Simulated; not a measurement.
# hypothetical MgCr2Si2: which magnetic order is lowest, part 2 of 2

Aim: find out whether hypothetical MgCr2Si2 carries moments, and which collinear order costs least.

Plane-wave spin-polarised DFT; first run at PBE; each input names its own settings.

So far: Starting point; Coarse relaxation; Relaxation. The relaxed cell has a = 3.743, c = 10.592 Å (conventional setting).

**4. Order 1, typed as ferro ++**

Level of this step: PBE; plane-wave spin-polarised DFT, collinear, default PAW files, self-consistent single point.

The first start has every moment pointing the same way.

File input.yaml:

```yaml
crystal:
  lattice:
    - [-1.87157099, 1.87157099, 5.29613213]
    - [1.87157099, -1.87157099, 5.29613213]
    - [1.87157099, 1.87157099, -5.29613213]
  atoms:
    - { symbol: Mg, position: [0.0, 0.0, 0.0] }
    - { symbol: Cr, position: [0.75, 0.25, 0.5], spin: 2.5 }
    - { symbol: Cr, position: [0.25, 0.75, 0.5], spin: 2.5 }
    - { symbol: Si, position: [0.61018324, 0.61018324, 0.0] }
    - { symbol: Si, position: [0.38981676, 0.38981676, 0.0] }
magnetization:
  spin_polarized: true
kpoints:
  mp_grid: { grid: [16, 16, 16] }
hamiltonian:
  xc: pbe
scf:
  occupations: { method: fermi_dirac, width: 0.05 }
  lower_state_search: "off"
checkpoint:
  write: ground.run
  compress: false
  write_wavefunctions: false
  write_every: 100000
output:
  write_density: true
  write_potential: true
  elf: true
  volumetric_format: npy
```

The run is started by

```
$ dft run input.yaml --threads 2 --pin off --max-ram 5120MiB --backend cpu --events-out ev --progress --plain --runs-dir out
```

Numbers of over 12 decimals in the logs are rounded to 6 here.

The program printed:

```text
[...]
Crystal: 5 atoms, lattice volume = 74.205 Å³
Basis set: ecut = 420 eV, 1453 PW (Γ)
Bands: 31, of which v1, the nominal top of the filled ones, is band 23 counted from 1 (22 counted from 0)
Symmetry: 16 space group operations
[...]
k-points: 349 of 4096
[...]
Starting moments: Σ|m| = 5 μB on 2 of 5 sites
[...]
SCF iter   1: F=—  HF=-9955.968446 eV  |F-HF|=—  |Δ(HF+E_count)|=         —  Δρ=1.96e-1 (↑1.96e-1 ↓3.95e-2)  dr2=3.82e1  dr2_m=6.13e0  M=1.694 μB ∫|m|=2.136 μB  β_m=0.30  ethr=3.10e-3  ⟨swp⟩=5.8  Hψ=97825  notcnv=0
[...]
SCF iter  19: F=-9951.071362 eV  HF=-9951.071362 eV  |F-HF|=4.15e-10  |Δ(HF+E_count)|=   5.30e-9  Δρ=1.22e-6 (↑1.22e-6 ↓4.36e-7)  dr2=8.36e-10  dr2_m=3.73e-10  M=0.702 μB ∫|m|=0.863 μB  ethr=4.75e-11  ⟨swp⟩=1.0  Hψ=53217  notcnv=0
SCF 1 converged in 19 iterations: F = -9951.071362 eV  dr2 = 8.36e-10
[...]
SCF converged after 19 iterations
Magnetization: 0.7022 μB (23.3511 up, 22.6489 down)
Absolute magnetization: 0.8634 μB (∫|ρ↑−ρ↓|, with the PAW one-centre terms)
[...]
Per-site moments (μB) at R_I (Å): [(-0.011534, 1.193235), (0.349751, 0.984491), (0.349751, 0.984491), (-0.011869, 0.962849), (-0.011869, 0.962849)]
Free energy (F): -9951.071362 eV
[...]
Internal energy: -9951.042958 eV  (E = F + TS)
E sigma→0 (E₀):  -9951.057160 eV
Entropy (-TS):   -0.028404 eV (-5.681 meV/atom)
Fermi energy:    11.627717 eV
[...]
--- Band table (eV; the first three rows and the last of 698) ---
  k-point 0 ↑: bands = [... 19 lower, 10.7790, 11.2520, 11.2520, 11.3970, 12.6989, 13.1628, 13.1628, 13.5982, ... 4 higher]
  k-point 1 ↑: bands = [... 19 lower, 10.7826, 10.9574, 11.1990, 11.5324, 12.6168, 12.8916, 13.0469, 13.0560, ... 4 higher]
  k-point 2 ↑: bands = [... 19 lower, 10.4382, 10.7710, 11.0580, 11.5872, 12.3033, 12.4803, 12.5744, 12.7596, ... 4 higher]
  k-point 348 ↓: bands = [... 19 lower, 10.2289, 10.2289, 11.2836, 11.3513, 12.5540, 12.5540, 13.2669, 14.0369, ... 4 higher]
```

The job ended after 99 s (2 threads of Arm Neoverse V2, shared host; peak memory 1.2 GiB; 3.2 min of CPU time).

Reading the cycles: dr2 is the Hartree energy of the density residual (eV), the measure of convergence; HF is the Harris–Foulkes estimate of the energy, which meets the free energy F at convergence.

Site moment by atom:

```tsv
atom	site moment (μB)
Mg1	-0.012
Cr2	0.350
Cr3	0.350
Si4	-0.012
Si5	-0.012
```

The run ends ferromagnetic, with moments up to 0.350 μB.

Spin density in the ac plane of the conventional cell at fractional y = 0.000, with atoms of Mg and Cr and Si within 0.2 Å of it.

Ten even steps from '0' (-0.01 e/Å³) to '9' (0.48 e/Å³), each cell a mean:
```
00000000000000
00000000000000
00000000000000
00000000000000
00000134200000
00002479631000
00001257420000
00000022100000
00000000000000
00000000000000
00000000000000
00000000000000
00000000000000
00000000000000
00000000000000
00000000000000
00000134200000
00002479631000
00001367420000
00000022100000
00000000000000
00000000000000
00000000000000
00000000000000
```
Columns run along a (3.7 Å), rows up along c (10.6 Å), edges of the conventional cell, whose origin can differ from the input's. Atoms in or near the plane, at fractional coordinates: Mg at (0.00, 0.00), Cr at (0.50, 0.75), Cr at (0.50, 0.25), Si at (0.00, 0.61), Si at (0.00, 0.39).

Valence density in the ac plane of the conventional cell at fractional y = 0.000, with atoms of Mg and Cr and Si within 0.2 Å of it. It is the smooth field of the valence electrons, not physical close to the nuclei.

Values in e/Å³, 24 rows by 14 columns, each cell a mean:
```
15  7  1  0  0  0  0  0  0  0  0  0  3 11
 1  0  0  0  0  0  0  0  0  0  0  0  0  1
 0  0  0  0  0  0  0  0  0  0  0  0  0  0
 0  0  0  0  0  0  0  0  0  0  0  0  0  0
 0  0  0  0  0  2  4  5  3  1  0  0  0  0
 0  0  0  0  1  6 15 18 11  4  1  0  0  0
 0  0  0  0  1  5 11 13  8  3  1  0  0  0
 0  0  0  0  0  1  2  2  1  1  0  0  0  0
 0  0  0  0  0  0  0  0  0  0  0  0  0  0
 0  0  0  0  0  0  0  0  0  0  0  0  0  0
 0  0  0  0  0  0  0  0  0  0  0  0  0  0
 1  0  0  0  0  0  0  0  0  0  0  0  0  1
 1  0  0  0  0  0  0  0  0  0  0  0  0  1
 0  0  0  0  0  0  0  0  0  0  0  0  0  0
 0  0  0  0  0  0  0  0  0  0  0  0  0  0
 0  0  0  0  0  0  0  0  0  0  0  0  0  0
 0  0  0  0  1  2  4  5  3  1  0  0  0  0
 0  0  0  0  2  6 15 18 11  4  1  0  0  0
 0  0  0  0  1  5 11 13  8  3  1  0  0  0
 0  0  0  0  0  1  2  2  1  1  0  0  0  0
 0  0  0  0  0  0  0  0  0  0  0  0  0  0
 0  0  0  0  0  0  0  0  0  0  0  0  0  0
 4  2  0  0  0  0  0  0  0  0  0  0  1  3
23 11  2  0  0  0  0  0  0  0  0  0  5 17
```
Columns run along a (3.7 Å), rows up along c (10.6 Å), edges of the conventional cell, whose origin can differ from the input's. Atoms in or near the plane, at fractional coordinates: Mg at (0.00, 0.00), Cr at (0.50, 0.75), Cr at (0.50, 0.25), Si at (0.00, 0.61), Si at (0.00, 0.39).

ELF in the ac plane of the conventional cell at fractional y = 0.000, with atoms of Mg and Cr and Si within 0.2 Å of it. It is the smooth field of the valence electrons, not physical close to the nuclei.

Ten even steps from '_' (0.05) to '@' (0.91), each cell a mean:
```
----::____..........____----
....__..::::::::::::..____..
....::::::::::::::::::::....
----::......::::......::::--
----::__..--****++::__..::--
==--::__::##@@@@%%++....--==
++++==..::++%%@@##==..--++++
++****++::::====--::--****++
::--**##**==::::--++####==--
--::==####++----==**##**--::
********++--::::::==********
@@@@%%**==::..__..--++##%%@@
%%%%##**==::....::--++##%%%%
====++****==--::--++****====
--::==####++----==**##**--::
--==**##++--::::::--**##++--
++****==::--****++::::++****
++==--..::##@@@@%%++..::==++
==--::__::**%%@@##==....::--
----::____::====--..__..::--
::::::::....::::::..::::::::
____..::::----------::....__
::::____..::::::::....__..::
::----__________..____..----
```
Columns run along a (3.7 Å), rows up along c (10.6 Å), edges of the conventional cell, whose origin can differ from the input's. Atoms in or near the plane, at fractional coordinates: Mg at (0.00, 0.00), Cr at (0.50, 0.75), Cr at (0.50, 0.25), Si at (0.00, 0.61), Si at (0.00, 0.39).

**5. Run 2 (antiferro q=(1/2,1/2,1/2) +−+−)**

Wavevectors q are in fractions of the reciprocal vectors of the first cell as typed.

Now an order with opposed moments, at the same cutoff and smearing.

This order needs a doubled cell of 10 atoms.

input.yaml, the sections that differ from step 4:

```yaml
crystal:
  lattice:
    - [-3.74314198, 3.74314198, 10.59226426]
    - [0.0, 0.0, 10.59226426]
    - [0.0, 3.74314198, 0.0]
  atoms:
    - { symbol: Mg, position: [0.0, 0.0, 0.0] }
    - { symbol: Mg, position: [0.5, 0.0, 0.0] }
    - { symbol: Cr, position: [0.0, 0.25, 0.5], spin: 2.5 }
    - { symbol: Cr, position: [0.5, 0.25, 0.5], spin: -2.5 }
    - { symbol: Cr, position: [0.5, 0.75, 0.5], spin: 2.5 }
    - { symbol: Cr, position: [0.0, 0.75, 0.5], spin: -2.5 }
    - { symbol: Si, position: [0.0, 0.61018324, 0.0] }
    - { symbol: Si, position: [0.5, 0.61018324, 0.0] }
    - { symbol: Si, position: [0.0, 0.38981676, 0.0] }
    - { symbol: Si, position: [0.5, 0.38981676, 0.0] }
kpoints:
  mp_grid: { grid: [8, 16, 16] }
# magnetization, hamiltonian, scf, checkpoint: as in step 4
# output: removed
```

The program printed:

```text
[...]
Crystal: 10 atoms, lattice volume = 148.409 Å³
Basis set: ecut = 420 eV, 2923 PW (Γ)
Bands: 62, of which v1, the nominal top of the filled ones, is band 46 counted from 1 (45 counted from 0)
Symmetry: 16 space group operations
[...]
k-points: 205 of 2048
[...]
Starting moments: Σ|m| = 10 μB on 4 of 10 sites
Starting magnetic order: antiferromagnet; a translation exchanges its spin sublattices: spin-degenerate at every k-point
[...]
SCF iter   1: F=—  HF=-19912.012436 eV  |F-HF|=—  |Δ(HF+E_count)|=         —  Δρ=1.39e-1 (↑1.39e-1 ↓1.39e-1)  dr2=7.37e1  dr2_m=1.16e1  M=0.000 μB ∫|m|=4.438 μB  β_m=0.30  ethr=3.10e-3  ⟨swp⟩=6.0  Hψ=55423  notcnv=0  defer=125
[...]
SCF iter  17: F=-19902.153071 eV  HF=-19902.153071 eV  |F-HF|=3.91e-9  |Δ(HF+E_count)|=   4.10e-9  Δρ=6.84e-7 (↑6.84e-7 ↓6.84e-7)  dr2=4.80e-9  dr2_m=2.67e-11  M=0.000 μB ∫|m|=2.164 μB  ethr=9.01e-11  ⟨swp⟩=1.0  Hψ=27758  notcnv=0
SCF 1 converged in 17 iterations: F = -19902.153071 eV  dr2 = 4.80e-9
[...]
SCF converged after 17 iterations
Magnetization: 0.0000 μB (46.0000 up, 46.0000 down)
Absolute magnetization: 2.1655 μB (∫|ρ↑−ρ↓|, with the PAW one-centre terms)
[...]
Per-site moments (μB) at R_I (Å): [(-9.388317700590766e-18, 1.193235), (9.255387599939123e-18, 1.193235), (0.446223, 0.984491), (-0.446223, 0.984491), (0.446223, 0.984491), (-0.446223, 0.984491), (0.00754234, 0.962849), (-0.00754234, 0.962849), (-0.00754234, 0.962849), (0.00754234, 0.962849)]
Free energy (F): -19902.153071 eV
[...]
Internal energy: -19902.096378 eV  (E = F + TS)
E sigma→0 (E₀):  -19902.124725 eV
Entropy (-TS):   -0.056693 eV (-5.669 meV/atom)
Fermi energy:    11.617092 eV
[...]
```

Elapsed: 1.8 min, on 2 threads; peak memory 2 GiB.

Site moment by atom:

```tsv
atom	site moment (μB)
Mg1	0.000
Mg2	0.000
Cr3	0.446
Cr4	-0.446
Cr5	0.446
Cr6	-0.446
Si7	0.008
Si8	-0.008
Si9	-0.008
Si10	0.008
```

The run ends antiferromagnetic, with moments up to 0.446 μB, 1.03 meV an atom below the first run in free energy.

**6. Start 3: antiferro q=(0,0,1/2) +−+−**

A self-consistent run from these starting moments shows which magnetic state they lead to.

This order needs a doubled cell of 10 atoms.

This run holds the same structure in another cell (a 11.841 → 5.921 Å, b 10.592 → 5.921 Å, c 3.743 → 11.841 Å, α 90.0 → 143.1°, β 71.6 → 143.1°, γ 26.6 → 53.1°).

input.yaml, the sections that differ from step 5:

```yaml
crystal:
  lattice:
    - [-1.87157099, 1.87157099, 5.29613213]
    - [1.87157099, -1.87157099, 5.29613213]
    - [3.74314198, 3.74314198, -10.59226426]
  atoms:
    - { symbol: Mg, position: [0.0, 0.0, 0.0] }
    - { symbol: Mg, position: [0.0, 0.0, 0.5] }
    - { symbol: Cr, position: [0.75, 0.25, 0.25], spin: 2.5 }
    - { symbol: Cr, position: [0.75, 0.25, 0.75], spin: -2.5 }
    - { symbol: Cr, position: [0.25, 0.75, 0.25], spin: 2.5 }
    - { symbol: Cr, position: [0.25, 0.75, 0.75], spin: -2.5 }
    - { symbol: Si, position: [0.61018324, 0.61018324, 0.0] }
    - { symbol: Si, position: [0.61018324, 0.61018324, 0.5] }
    - { symbol: Si, position: [0.38981676, 0.38981676, 0.0] }
    - { symbol: Si, position: [0.38981676, 0.38981676, 0.5] }
kpoints:
  mp_grid: { grid: [16, 16, 8] }
# magnetization, hamiltonian, scf, checkpoint: as in step 5
```

The program printed:

```text
[...]
Crystal: 10 atoms, lattice volume = 148.409 Å³
Basis set: ecut = 420 eV, 2917 PW (Γ), FFT grids on a1+a2+a3, a2, −a1+a2
Bands: 62, of which v1, the nominal top of the filled ones, is band 46 counted from 1 (45 counted from 0)
Symmetry: 8 space group operations
[...]
k-points: 333 of 2048
[...]
Starting moments: Σ|m| = 10 μB on 4 of 10 sites
[...]
Free energy (F): -19902.116865 eV
[...]
Internal energy: -19902.036868 eV  (E = F + TS)
E sigma→0 (E₀):  -19902.076867 eV
Entropy (-TS):   -0.079997 eV (-8.000 meV/atom)
Fermi energy:    11.681174 eV
[...]
[key lines of the parts left out:]
SCF converged after 23 iterations
Magnetization: 0.0000 μB (46.0000 up, 46.0000 down)
```

Run time: 3.8 min. Hardware: 2 threads; peak memory 2.9 GiB; 7.6 min of CPU time.

The site moment vanishes on all atoms.

The run ends non-magnetic by the rule used here (no moment over 0.15 μB; the largest is 0.000), 2.59 meV an atom above the first run in free energy.

**7. Start 4: antiferro q=(0,0,1/2) +−−+**

A self-consistent run from these starting moments shows which magnetic state they lead to.

The cell is doubled to 10 atoms to hold this order.

Edit input.yaml of step 6 so:

```diff
@@ -10,4 +10,4 @@
     - { symbol: Cr, position: [0.75, 0.25, 0.75], spin: -2.5 }
-    - { symbol: Cr, position: [0.25, 0.75, 0.25], spin: 2.5 }
-    - { symbol: Cr, position: [0.25, 0.75, 0.75], spin: -2.5 }
+    - { symbol: Cr, position: [0.25, 0.75, 0.25], spin: -2.5 }
+    - { symbol: Cr, position: [0.25, 0.75, 0.75], spin: 2.5 }
     - { symbol: Si, position: [0.61018324, 0.61018324, 0.0] }
```

The program printed:

```text
[...]
Crystal: 10 atoms, lattice volume = 148.409 Å³
Basis set: ecut = 420 eV, 2917 PW (Γ), FFT grids on a1+a2+a3, a2, −a1+a2
Bands: 62, of which v1, the nominal top of the filled ones, is band 46 counted from 1 (45 counted from 0)
Symmetry: 8 space group operations
[...]
k-points: 333 of 2048
[...]
Starting moments: Σ|m| = 10 μB on 4 of 10 sites
[...]
Free energy (F): -19902.116865 eV
[...]
Internal energy: -19902.036868 eV  (E = F + TS)
E sigma→0 (E₀):  -19902.076867 eV
Entropy (-TS):   -0.079997 eV (-8.000 meV/atom)
Fermi energy:    11.681182 eV
[...]
[key lines of the parts left out:]
SCF converged after 21 iterations
Magnetization: 0.0000 μB (46.0000 up, 46.0000 down)
```

Elapsed: 3.2 min, on 2 threads; peak memory 2.9 GiB.

The run ends non-magnetic by the rule used here (no moment over 0.15 μB; the largest is 0.000), 2.59 meV an atom above the first run in free energy.

**8. The states side by side**

Lowest of the starts tried; no proof of the ground state; «order kept» is no where a typed moment turned over or fell under 0.15 μB. Ranking, by row:

```tsv
typed order	final state	order kept	energy over the lowest (meV an atom)	energy (meV a magnetic atom)	largest moment (μB)	net moment (μB a cell)	atoms
antiferro q=(1/2,1/2,1/2) +-+-	antiferromagnetic	yes	0	0	0.446	0	10
ferro ++	ferromagnetic	yes	1.035	2.587	0.35	0.702	5
antiferro q=(0,0,1/2) +--+	non-magnetic	no	3.621	9.052	0	0	10
antiferro q=(0,0,1/2) +-+-	non-magnetic	no	3.621	9.052	0	0	10
```

**9. Results**

```json
{"lowest state found": "antiferromagnetic (typed antiferro q=(1/2,1/2,1/2) +−+−)", "largest site moment in that state": "0.446 μB", "net moment a cell in that state": "0 μB", "next state": "ferromagnetic, 2.59 meV a magnetic atom higher"}
```

Of the runs that finished, the antiferromagnetic state from the start «antiferro q=(1/2,1/2,1/2) +−+−» lies lowest, with moments up to 0.446 μB, 2.6 meV a magnetic atom below the next, a ferromagnetic state. 2 of 4 starts lost or turned typed moments, so their energies belong to the state reached, not the one typed. Over both relaxations the volume changed by +7.8 %. The shortest Cr–Cr distance went from 2.69 to 2.65 Å.

What this leaves open: Only free energies at a smearing of 0.05 eV are compared; with states at the Fermi level the differences shift at zero width. Only the starts of this study were tried, which is no proof of the ground state: further patterns and wavevectors are not in the ranking. The program's own search for lower states was off in the run that this rests on. The compound is invented; its stability against other structures was not tested.

[Logs and program files are shortened in this print: banners, set-up blocks, solver, clock and traceback lines can be left out without a mark of their own.]

[Logs are printed without paths, hosts, clocks, repeated set-up lines and the standing remarks that a program may print on its own settings, such as how far it seeks lower states.]

[Hosts, paths, dates, database ids (printed as entryN), source tags and the programs' standing remarks are cut or masked in the printed files.]

[Where a cell is said to come from a database of computed structures, the database is the Materials Project.]
